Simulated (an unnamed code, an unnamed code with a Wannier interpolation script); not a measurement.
An input for the unnamed code (GaS (P6_3/mmc)):

```yaml
crystal:
  lattice:
    - [3.585, 0.0, 0.0]
    - [-1.7925, 3.1047010726, 0.0]
    - [0.0, 0.0, 15.5]
  atoms:
    - { symbol: Ga, position: [0.3333333333, 0.6666666667, 0.17] }
    - { symbol: Ga, position: [0.6666666667, 0.3333333333, 0.67] }
    - { symbol: Ga, position: [0.3333333333, 0.6666666667, 0.33] }
    - { symbol: Ga, position: [0.6666666667, 0.3333333333, 0.83] }
    - { symbol: S, position: [0.3333333333, 0.6666666667, 0.6] }
    - { symbol: S, position: [0.6666666667, 0.3333333333, 0.1] }
    - { symbol: S, position: [0.3333333333, 0.6666666667, 0.9] }
    - { symbol: S, position: [0.6666666667, 0.3333333333, 0.4] }
kpoints:
  mp_grid: { grid: [6, 6, 2] }
hamiltonian:
  xc: lda
scf:
  occupations: { method: fixed }
  n_extra_bands: 91
output:
  wannier:
    kmesh: [6, 6, 2]
    projections:
      - { species: Ga, l: s, shell: 4 }
      - { species: Ga, l: p, shell: 4 }
      - { species: S, l: p, shell: 3 }
    minimise: true
    write_hr: true
    seedname: w
    conv_tol: 1.0e-07
    max_iter: 4000
    disentanglement:
      window: [-1.71, 16.25]
      frozen_window: [-1.71, 10.5]
      conv_tol: 1.0e-08
```

```sh
dft run input.yaml --threads 2 --pin off --max-ram 92160MiB --backend cuda --events-out ev --progress --plain --runs-dir out --devices 1 --max-vram 13GiB  # rebuilt from the run's record
```

Question: Estimate wall time and host memory on 1 × NVIDIA H100 80GB HBM3 (shared by 6 runs) with 2 threads of AMD EPYC 7R13 (Zen 3), shared host.

It took 19 s; on shared hardware allow 9.4 s to 37 s. Peak host memory was 1.1 GiB.

[Paths, hosts, dates, memory and timing lines, banners, echoed tables and standing remarks are left out of the program output.]

[Logs are printed without paths, hosts, clocks, repeated set-up lines and the standing remarks that a program may print on its own settings, such as how far it seeks lower states.]

[Runs of the session that timed out or met a known fault of the program may be left out.]

[Hosts, paths, dates, database ids (printed as entryN), source tags and the programs' standing remarks are cut or masked in the printed files.]
